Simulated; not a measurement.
# SrO (Fm-3m): V_O-V_Sr, q = 0, part 2 of 2

One charge state (0) of a complex in SrO (Fm-3m), run in a cell of 54 host atoms with 1 O and 1 Sr taken out.

Plane-wave PAW DFT, r2SCAN; relaxation and single points of a defect supercell.

So far: The structure; Relaxation, r2SCAN.

## (3) Single point

Level of this step: plane-wave PAW DFT, r2SCAN; single point of a neutral defect supercell on the structure relaxed with r2SCAN; PAW set soft_1.

The relaxed structure is kept and the sampling changed to a 2×2×2 shifted mesh. This run also reports how far each state near the gap is spread.

The sampling is now a 2×2×2 shifted mesh.

q0.point/input.yaml reads:

```yaml
crystal:
  checkpoint: "../q0.relax.run"
  host: checkpoint
basis:
  ecutwfc: 500
  xc_grid: 2
hamiltonian:
  xc: r2scan
  pseudopotentials: { kind: paw, paw: { folder: soft_1 } }
kpoints:
  mp_grid: { grid: [2, 2, 2], shift: [0.5, 0.5, 0.5] }
scf:
  occupations: { method: fermi_dirac, width: 0.01 }
  max_iter: 80
output:
  forces: true
  eigenvalues: true
  charged_corrections:
    epsilon: 3.86
    static_epsilon: 21.43
    defect_position: [0.583333, 0.583333, 0.416667]
  eigenstates: { localisation: true }
  populations: true
  band_densities: [{ bands: [v1, v1] }, { bands: [c1, c1] }]
  write_density: true
  write_potential: true
  volumetric_format: npy
checkpoint:
  read: "../q0.relax.run"
  write: "../q0.point.run"
  compress: false
  write_wavefunctions: false
  write_every: 100000
```

Run with:

```
> dft run input.yaml --threads 4 --pin off --max-ram 15073MiB --backend cpu --events-out ev --progress --plain --runs-dir out
```

Numbers of over 12 decimals in the logs are rounded to 6 here.

Output:

```text
[...]
crystal.checkpoint: the structure is that of <dir>, a `relax` run, at its step 5: its result, under r2scan at a charge of 0 e; 52 atoms read, 0 with a starting moment; crystal.structure_sha256 for this input is
[...]
Crystal: 52 atoms, lattice volume = 927.516 Å³
Basis set: ecut = 500 eV, 23505 PW (Γ), exchange–correlation on 160×160×160 points (8 copies of the dense FFT grid, shifted against one another)
Bands: 260, of which v1, the nominal top of the filled ones, is band 208 counted from 1 (207 counted from 0)
Symmetry: 1 space group operations
[...]
k-points: 4 of 8 (time reversal used)
[...]
SCF iter   7: F=-107300.460528 eV  HF=-107300.460528 eV  |F-HF|=2.97e-9  |Δ(HF+E_count)|=   2.53e-9  Δρ=6.74e-7  dr2=9.69e-9  dr2_τ=1.78e-10  ethr=2.40e-11  ⟨swp⟩=9.0  Hψ=6675  notcnv=0
SCF 1 converged in 7 iterations: F = -107300.460528 eV  dr2 = 9.69e-9
[...]
SCF converged after 7 iterations
Free energy (F): -107300.460528 eV
[...]
Internal energy: -107300.460528 eV  (E = F + TS)
E sigma→0 (E₀):  -107300.460528 eV
Fermi energy:    8.489295 eV
[...]
--- Forces (eV/Å), atoms counted from 1 ---
  atom   1  Sr    -0.00187169    -0.00142178     0.00396133
  atom   2  O     -0.00129756    -0.00201647     0.00409111
  [... 12 atoms left out ...]
  atom  15  Sr    -0.00306185     0.00223458     0.00241538
  [... 9 atoms left out ...]
  atom  25  Sr     0.00174389     0.00092888     0.00451934
  [... 4 atoms left out ...]
  atom  30  Sr    -0.00464303     0.00934062    -0.00258645
  [... 1 atom left out ...]
  atom  32  Sr    -0.01355158     0.00356913     0.00243690
  atom  33  O      0.00157481     0.00282251    -0.00084219
  [... 1 atom left out ...]
  atom  35  O     -0.00052678    -0.00143441     0.00021280
  [... 6 atoms left out ...]
  atom  42  Sr     0.00788007    -0.00439194    -0.00096617
  [... 1 atom left out ...]
  atom  44  Sr     0.00227697    -0.01191836     0.00235774
  atom  45  O      0.00197652     0.00140870    -0.00020129
  [... 1 atom left out ...]
  atom  47  O     -0.00058329     0.00022911     0.00086167
  [... 5 atoms left out ...]
  max |Σ_I F_I| component: 7.71e-3 eV/Å
--- Band table (eV) ---
[...]
[... further k-points left out ...]
--- Löwdin populations: 52 sites ---
  site symbol       q [e]
     0     Sr      8.3310
     1      O      7.3777
  [... 12 atoms left out ...]
    14     Sr      8.3285
  [... 9 atoms left out ...]
    24     Sr      8.3285
  [... 4 atoms left out ...]
    29     Sr      8.3176
  [... 1 atom left out ...]
    31     Sr      8.3176
    32      O      7.3826
  [... 1 atom left out ...]
    34      O      7.3827
  [... 6 atoms left out ...]
    41     Sr      8.3176
  [... 1 atom left out ...]
    43     Sr      8.3176
    44      O      7.3827
  [... 1 atom left out ...]
    46      O      7.3827
  [... 5 atoms left out ...]
  spilling = 0.018542 (of n_electrons = 416.000000)
--- Band densities, each state counted as filled ---
  window                                       electrons  max residual (eV)  cut levels
  bands: [v1, v1]                               2.000000             3.4e-9           0
  bands: [c1, c1]                               2.000000             3.8e-4           0
```

Wall time 2.3 min (4 threads of Arm Neoverse V2, shared host); peak memory 5.4 GiB; 8.7 min of CPU time.

Under r2SCAN at a 2×2×2 shifted mesh the largest force component on this structure is 0.02 eV/Å.

From eigenstates.tsv, first k-point; energies on the run's zero. The participation number counts the atoms that a state is spread over, of 52; bands count from 0.

```tsv
spin	band	energy (eV)	occupation	participation	largest share on	share
both	202	6.958	2.00	15.5	O33	0.15
both	203	6.990	2.00	24.1	O47	0.07
both	204	7.040	2.00	6.8	O29	0.35
both	205	7.089	2.00	10.0	O45	0.13
both	206	7.134	2.00	12.0	O33	0.11
both	207	7.249	2.00	8.4	O33	0.16
both	208	9.722	0.00	8.7	Sr48	0.17
both	209	11.424	0.00	39.5	Sr34	0.05
both	210	11.459	0.00	46.2	Sr1	0.03
both	211	11.483	0.00	45.9	Sr48	0.04
both	212	11.933	0.00	37.7	Sr48	0.08
```

Under r2SCAN at the first k-point of a 2×2×2 shifted mesh, the highest filled state is spread over 8 of 52 atoms, and the lowest empty one, 2.47 eV above it, is spread over 9 of 52 atoms.

Valence electrons by atom (Löwdin), nearest atoms first, with the excess over far atoms of the same element, which can also hold differences between inequivalent host sites (the log counts sites from 0):

```tsv
atom	distance from the centre (Å)	electrons	excess
Sr30	3.03	8.318	-0.014
Sr42	3.04	8.318	-0.014
Sr32	3.04	8.318	-0.014
Sr44	3.04	8.318	-0.014
O33	3.05	7.383	0.009
O35	3.06	7.383	0.009
O45	3.06	7.383	0.009
O47	3.06	7.383	0.009
```

Smooth density of the highest filled band in the ac plane at fractional y = 0.583, through the centre.

Values in units of 1e-2 Å⁻³, 13 rows by 16 columns, each cell a mean:
```
0.0 0.0 0.0 0.0 0.0 0.1 0.4 0.2 0.0 0.0 0.0 0.0 0.0 0.0 0.0 0.0
0.0 0.0 0.0 0.0 0.0 0.0 0.0 0.0 0.0 0.0 0.0 0.0 0.0 0.0 0.0 0.0
0.0 0.0 0.0 0.0 0.0 0.1 0.1 0.1 0.0 0.0 0.0 0.0 0.0 0.0 0.0 0.0
0.0 0.0 0.0 0.0 0.3 1.7 1.3 0.2 0.0 0.0 0.0 0.0 0.0 0.0 0.0 0.0
0.0 0.0 0.0 0.0 0.2 1.5 2.4 0.7 0.1 0.0 0.0 0.0 0.0 0.0 0.0 0.0
0.0 0.0 0.0 0.0 0.0 0.2 0.4 0.3 0.1 0.0 0.0 0.0 0.0 0.0 0.0 0.0
0.0 0.0 0.0 0.0 0.2 0.3 0.1 0.0 0.0 0.0 0.0 0.0 0.0 0.0 0.0 0.0
0.0 0.0 0.0 0.0 0.3 1.9 1.3 0.2 0.0 0.0 0.0 0.0 0.0 0.0 0.0 0.0
0.0 0.0 0.0 0.0 0.1 1.2 2.5 0.7 0.1 0.0 0.0 0.0 0.0 0.0 0.0 0.0
0.0 0.0 0.0 0.0 0.0 0.1 0.3 0.3 0.1 0.0 0.0 0.0 0.0 0.0 0.0 0.0
0.0 0.0 0.0 0.0 0.0 0.0 0.0 0.0 0.0 0.0 0.0 0.0 0.0 0.0 0.0 0.0
0.0 0.0 0.0 0.0 0.0 0.2 0.1 0.0 0.0 0.0 0.0 0.0 0.0 0.0 0.0 0.0
0.0 0.0 0.0 0.0 0.0 0.5 0.9 0.2 0.0 0.0 0.0 0.0 0.0 0.0 0.0 0.0
```
Columns run along a (10.9 Å), rows up along c (10.9 Å).

Smooth density of the lowest empty band in the ac plane at fractional y = 0.583, through the centre.

Ten steps, logarithmic in the rise over the least value, from '0' (0.000 Å⁻³) to '9' (0.084 Å⁻³), each cell a mean:
```
0011100000000000000011100000000
0011110000000000000011100000000
0000000000000000000001000000000
0000000000000000000001000000000
0000000000000000000011100000000
0000000000000000000001100000000
0000000000000000000000000000000
0000000000000000000000000000000
0000000000000001222100100000000
0000000000000012344321000000000
0000000000001123455554211100000
0000000000001234567776532220000
0000000000001234567888864221000
0000000000000134577899987521110
0011100000000024567899999863011
1011110000000013467899999975301
0001110000000002356789999987520
0000000000000000235678999987542
1000000000000000123466788876542
0000000000000000001234455555431
0000000000000000000000111111100
0000000000000000000000012221001
1000000000000000000000100111111
0001000000000000000000000000000
```
Columns run along a (10.9 Å), rows up along c (10.9 Å).

Electrostatic potential energy in the ac plane at fractional y = 0.583, through the centre. With pseudopotentials it is smooth inside the atoms' cores, unlike the true potential.

Ten even steps from '0' (-14 eV) to '9' (14 eV), each cell a mean:
```
9999988889999999888999999988889
8888888888888888888888888888888
8766678888876567888887655678888
8752146788875213578887521147888
9751003689985200268998630015789
9875102579997520257999864114789
8887644579999865467888987655789
8789877789999998778997899877889
9999988889999999888999899988899
8888888889999999998888888888888
8765567889999999998887655678888
8742025789999999998887643346888
9852002589999999999887653235789
9985312579999999999888765445789
8898655689999999999888877667888
7899887789999999999888887778899
9999988889999999998888877888899
8888888888888788888887777788888
8655578888875456788887666678888
8641136788875102578887644467898
8751003689986200258998752146899
9875213689998632257899864335789
7888655689889876568888887656788
8899877789988998888998899877889
```
Columns run along a (10.9 Å; values clipped at the 3rd and 97th percentile), rows up along c (10.9 Å).

From the caveats of place-levels on the r2SCAN run of this state at a 2×2×2 shifted mesh, each cut to its opening words:

- charge 0: its alignment with the host at atomic sites is doubtful: the cell is too small to show whether the defect's potential has decayed: take a larger one
- charge 0: the far atoms show a dipole or second moment of the defect's charge, for which the correction takes or leaves out 4.82 eV: further moments aren't read, and the [...]

## (4) Outcome

```
charge                                                                 : 0
total moment                                                           : none, the run has no spin polarisation
energy gained in the first finished relaxation of this state as set up : 2.65 eV, from the randomly displaced start
largest displacement from the ideal sites                              : 0.22 Å
atoms nearest to the centre                                            : Sr 3.03, Sr 3.04, Sr 3.04, Sr 3.04, O 3.05, O 3.06, O 3.06, O 3.06 Å
highest filled state at the first k-point                              : spread over 8 of 52 atoms
lowest empty state at the first k-point                                : 2.47 eV above it, spread over 9 of 52 atoms
```

In words: At charge 0 the cell relaxes by 2.65 eV from its start (a figure that depends in part on that start) in its first finished relaxation; after the last one (r2SCAN) atoms stand up to 0.22 Å from the ideal sites; at the first k-point the highest filled state is spread over 8 of 52 atoms and the lowest empty one lies 2.47 eV above it. place-levels (r2SCAN) holds charge 0 at 0 μB (lowest) and 2 μB (2.13 eV over the lowest), and puts (+1/0) at 0.09 eV and (0/−1) at 2.31 eV above the valence top, with a gap of 3.80 eV. The energy fell by 2.650 eV from the randomly displaced start; against the sites as typed, O29 ends farthest off, by 0.22 Å, once the mean shift is taken out. What this leaves open: r2SCAN makes the gap too small and tends to spread out bound carriers.

[Logs are printed without paths, hosts, clocks, repeated set-up lines and the standing remarks that a program may print on its own settings, such as how far it seeks lower states.]

[Hosts, paths, dates, database ids (printed as entryN), source tags and the programs' standing remarks are cut or masked in the printed files.]

[A defect's name tells the site on which it was built; relaxed atoms can leave that site.]

[For some hosts the program warned that the k-mesh of the response run may be too coarse for force constants and the static dielectric constant; such warnings are not shown here.]
